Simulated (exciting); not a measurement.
# HfPbO3: the O K edge from the Bethe–Salpeter equation, part 3 of 3

Wanted: the near-edge spectrum and the bound core excitons at the O K edge of HfPbO3.

exciting sodium; X-ray absorption, core-level Bethe-Salpeter equation, exchange and statically screened direct term, Tamm-Dancoff, all-electron LAPW+lo LDA.

So far. Step 6 (Exchange alone): Maxima (height): 2.8 eV (0.63), 10.5 eV (0.73) and 16.8 eV (0.45). Against the independent-particle run the r.m.s. difference is 5 %. Step 7 (Direct term alone): Maxima (height): 0.7 eV (1.04), 6.7 eV (0.42), 8.5 eV (0.74) and 15.4 eV (0.33). The spectrum differs from the singlet run by 7 % r.m.s. The highest maximum lies at 0.7 eV (1.04), against 1.0 eV (1.00).

## (8) Local-field cutoff

Changed against the first singlet run: cutoff of the screened term (bohr⁻¹) from 3 to 4.

input.xml reads:

```
<input>
  <title>HfPbO3</title>
  <structure speciespath="." autormt="false" epslat="1.0e-5">
    <crystal>
      <basevect>7.8527210046 0.0000000000 0.0000000000</basevect>
      <basevect>0.0000000000 7.8527210046 0.0000000000</basevect>
      <basevect>0.0000000000 0.0000000000 7.8527210046</basevect>
    </crystal>
    <species speciesfile="Pb.xml" rmt="2.300">
      <atom coord="0.0000000000 0.0000000000 0.0000000000"/>
    </species>
    <species speciesfile="Hf.xml" rmt="2.208">
      <atom coord="0.5000000000 0.5000000000 0.5000000000"/>
    </species>
    <species speciesfile="O.xml" rmt="1.601">
      <atom coord="0.5000000000 0.5000000000 0.0000000000"/>
      <atom coord="0.5000000000 0.0000000000 0.5000000000"/>
      <atom coord="0.0000000000 0.5000000000 0.5000000000"/>
    </species>
  </structure>
  <groundstate do="skip" xctype="LDA_PW" ngridk="4 4 4" rgkmax="7" gmaxvr="14" nempty="8" swidth="0.001" maxscl="100" epsengy="1e-5"/>
  <xs xstype="BSE" ngridk="4 4 4" ngridq="4 4 4" vkloff="0.097 0.273 0.493" rgkmax="7" nempty="35" gqmax="4" lmaxapwwf="5" lmaxemat="2" broad="0.01654" tevout="true">
    <energywindow intv="18.014 19.631" points="439"/>
    <screening screentype="full" nempty="57"/>
    <BSE xas="true" xasspecies="3" xasatom="1" xasedge="K" bsetype="singlet" nstlxas="1 31"/>
    <qpointset>
      <qpoint>0 0 0</qpoint>
    </qpointset>
    <plan>
      <doonly task="xsgeneigvec"/>
      <doonly task="screen"/>
      <doonly task="scrcoulint"/>
    </plan>
  </xs>
</input>
```

Started as:

```
> OMP_NUM_THREADS=1 mpirun -n 2 exciting
```

Numbers of over 12 decimals in the logs are rounded to 6 here.

Log:

```text
| EXCITING SODIUM started for task xsgeneigvec ( 301)                          =
One-shot GS runs for BSE calculations
One-shot GS runs for k+qmt/2 grids
Info(xsgeneigvec): Generating eigenvectors for Q-point      1
Info(xsgeneigvec): Generation of eigenvectors finished
| EXCITING SODIUM started for task screen ( 430)                               =
Info(screenlauncher): Calculating screening for unshifted q-grid.
Info(screenlauncher): Number of q points:      10
Info(screenlauncher): lowest (partially)  unoccupied state:     30
Info(screenlauncher): highest (partially) occupied state  :     29
Info(screenlauncher): number of occupied states considered:   29
Info(screenlauncher): number of unoccupied states considered:   58
Info(screenlauncher): Starting loop over q-points
Info(screenlauncher): Screening for unshifted q-grid finished
Info(screenlauncher): Screening finished
| EXCITING SODIUM started for task scrcoulint ( 440)                           =
Info(scrcoulintlauncher): Setting up screened Coulomb interaction matrix W.
Info(scrcoulintlauncher): Using momentum transfer vectors from list :   1 to  1
Info(scrcoulintlauncher): Calculating screened Coulomb interaction matrix W
Info(scrcoulintlauncher): Momentum transfer list index: iqmt=  1
Info(scrcoulintlauncher): Momentum transfer: vqmtl=   0.000   0.000   0.000
Info(scrcoulintlauncher): Calculating RR block of W
Info(scrcoulint): Inspecting occupations...
Info(setranges_modxs): Number of non-reduced k-points:       64
Info(setranges_modxs): Number of states considered:       65
Info(setranges_modxs): Number of (partially) occupied states:        2
Info(setranges_modxs): Highest (partially) occupied states:       29
Info(setranges_modxs): Number of (partially) unoccupied states:       36
Info(setranges_modxs): Lowest (partially) unoccupied states:       30
Info(scrcoulint): Selecting transitions...
Info(select_transitions): Inspecting transitions in the  band interval:
  lowest occupied state:   1
  highest occupied state:   2
  lowest unoccupied state:  30
  highest unoccupied state:  60
  Opening gap with a scissor of:      0.000/H      0.000/eV
Info(select_transitions): Number of participating transitions:    3968
Info(scrcoulint): Size of file SCCLI will be about     0.119143 GB
Info(scrcoulint): Using q-grid
Info(scrcoulint): Number of reduced q-points:     10
Info(scrcoulint): Number of non-reduced q-points:     64
```

Run time: 55 min. Hardware: 2 MPI ranks of Intel Xeon at 2.50GHz (Skylake/Cascade Lake), shared host.

The run was cut off at its time limit.

## (9) Coarser mesh

Changed against the first singlet run: k mesh from 4×4×4 to 2×2×2.

input.xml, as its differences from that of step 8:

```diff
@@ -21,3 +21,3 @@
   <groundstate do="skip" xctype="LDA_PW" ngridk="4 4 4" rgkmax="7" gmaxvr="14" nempty="8" swidth="0.001" maxscl="100" epsengy="1e-5"/>
-  <xs xstype="BSE" ngridk="4 4 4" ngridq="4 4 4" vkloff="0.097 0.273 0.493" rgkmax="7" nempty="35" gqmax="4" lmaxapwwf="5" lmaxemat="2" broad="0.01654" tevout="true">
+  <xs xstype="BSE" ngridk="2 2 2" ngridq="2 2 2" vkloff="0.097 0.273 0.493" rgkmax="7" nempty="35" gqmax="3" lmaxapwwf="5" lmaxemat="2" broad="0.01654" tevout="true">
     <energywindow intv="18.014 19.631" points="439"/>
@@ -30,4 +30,8 @@
       <doonly task="xsgeneigvec"/>
+      <doonly task="writepmatxs"/>
+      <doonly task="scrgeneigvec"/>
+      <doonly task="scrwritepmat"/>
       <doonly task="screen"/>
       <doonly task="scrcoulint"/>
+      <doonly task="exccoulint"/>
     </plan>
```

input.xml for the last start (plan only) reads:

```
  <plan>
    <doonly task="bse"/>
  </plan>
```

Started as:

```
> OMP_NUM_THREADS=1 mpirun -n 2 exciting
> OMP_NUM_THREADS=2 exciting
```

Log:

```text
| EXCITING SODIUM started for task xsgeneigvec ( 301)                          =
One-shot GS runs for BSE calculations
One-shot GS runs for k+qmt/2 grids
Info(xsgeneigvec): Generating eigenvectors for Q-point      1
Info(xsgeneigvec): Generation of eigenvectors finished
| EXCITING SODIUM started for task writepmatxs ( 320)                          =
Info(writepmatxs): Momentum matrix elements finished
| EXCITING SODIUM started for task scrgeneigvec ( 401)                         =
One-shot GS runs for BSE calculations
One-shot GS runs for k+qmt/2 grids
[...]
Info(setup_bse_block): Setting up RR part of hamiltonian
Info(setup_bse_block): Singlet spin state
Info(bse): Diagonalizing RR Hamiltonian (TDA)
Info(bse): Invoking Lapack routine ZHEEVR
       496 eigen solutions found in the interval:
         i1=       1 i2=     496
Info(bse): Writing excition energies and oscillator strengths to text file.
Info(makespectrum_dist): Making spectrum using formula for coupling with time reversed AR basis.
Info(makespectrum_dist): Using formalism for vanishing momentum transfer.
Info(writederived): Writing quantities derived from the macroscopic dielectric function.
Info(bselauncher): Spectrum finished for iqmt=  1
Info(bselauncher): All done for BSE type singlet
```

Wall time 6.4 min (2 MPI ranks).

These settings are cheaper. The spectrum differs from the singlet run by 30 % r.m.s. The highest maximum lies at 0.8 eV (1.26), against 1.0 eV (1.00). The first bright state moves from 0.35 to 0.18 eV. The lowest bare transition of this run lies at 1.14 eV, against 0.43. A coarse mesh samples few band energies, and it inflates the long-range part of the attraction.

```tsv
E (eV)	first run	this run
-3.0	0.03	0.03
-2.0	0.05	0.05
-1.0	0.10	0.11
0.0	0.41	0.49
1.0	1.00	1.21
2.0	0.54	0.46
3.0	0.35	0.20
4.0	0.19	0.17
5.0	0.13	0.15
6.0	0.32	0.52
7.0	0.37	0.63
8.0	0.57	0.56
9.0	0.56	0.40
10.0	0.36	0.27
11.0	0.30	0.25
12.0	0.20	0.16
13.0	0.16	0.12
14.0	0.19	0.20
15.0	0.30	0.33
16.0	0.29	0.26
17.0	0.18	0.18
18.0	0.15	0.17
19.0	0.11	0.10
20.0	0.07	0.09
21.0	0.07	0.09
```

## (10) The levels of theory side by side

```tsv
level	curve passes 0.15 (eV)	highest maximum (eV)	its height
IP	0.8	10.4	0.75
RPA	0.9	10.5	0.73
direct only	-0.7	0.7	1.04
singlet	-0.6	1.0	1.00
```

```tsv
E (eV)	IP	RPA	direct only	singlet
-3.0	0.01	0.01	0.03	0.03
-2.0	0.02	0.02	0.05	0.05
-1.0	0.03	0.03	0.11	0.10
0.0	0.06	0.05	0.47	0.41
1.0	0.19	0.17	1.02	1.00
2.0	0.45	0.41	0.50	0.54
3.0	0.63	0.62	0.34	0.35
4.0	0.47	0.48	0.19	0.19
5.0	0.34	0.35	0.14	0.13
6.0	0.13	0.13	0.36	0.32
7.0	0.15	0.14	0.38	0.37
8.0	0.17	0.16	0.60	0.57
9.0	0.27	0.25	0.50	0.56
10.0	0.66	0.60	0.35	0.36
11.0	0.68	0.71	0.29	0.30
12.0	0.45	0.47	0.20	0.20
13.0	0.27	0.28	0.16	0.16
14.0	0.21	0.21	0.19	0.19
15.0	0.24	0.24	0.30	0.30
16.0	0.36	0.36	0.28	0.29
17.0	0.42	0.43	0.17	0.18
18.0	0.27	0.28	0.14	0.15
19.0	0.21	0.22	0.10	0.11
20.0	0.16	0.16	0.07	0.07
21.0	0.10	0.10	0.07	0.07
```

## (11) What came out

```yaml
absorber_and_edge: O K, atom 3
surroundings: 2 Hf at 2.08 Å (linear, site symmetry 4/mmm)
first_bright_state: 0.35 eV from the Kohn–Sham onset, on this mesh
highest_maximum: 1.0 eV
cost_of_the_bse_run: 83 min on 2 MPI ranks of Intel Xeon at 2.50GHz (Skylake/Cascade Lake), shared host; the last task ran on as many threads
```

In words: Is a core exciton bound? Undecided on this mesh: the first bright state (over 5 % of the brightest) lies at 0.35 eV from the Kohn–Sham onset and at -0.08 eV from the lowest bare transition of its own mesh; weaker or dark states reach down to -0.01 eV. Exchange alone changes the independent-particle spectrum by 5 % r.m.s. Leaving exchange out of the full kernel changes the spectrum by 7 % r.m.s. With 64 k points the binding energies are rough, and fine structure above the first lines is partly noise of the mesh. The kernel cutoff is low for a compact core orbital, so the effect of exchange is a lower bound. The zero comes from the unshifted 4×4×4 ground-state mesh; it is exact only where the band minimum lies on that mesh. The Kohn–Sham onset, 502 eV, is no photon energy: the scale needs a rigid shift. No quasiparticle correction widens the gap or stretches the bands. Vibrations and energy-dependent lifetimes are left out. The structure is a Materials Project entry, computed there, and may be a hypothetical form.

[Banner, clock and machine lines of the logs are left out without a mark of their own.]

[Logs are printed without paths, hosts, clocks, repeated set-up lines and the standing remarks that a program may print on its own settings, such as how far it seeks lower states.]

[Hosts, paths, dates, database ids (printed as entryN), source tags and the programs' standing remarks are cut or masked in the printed files.]
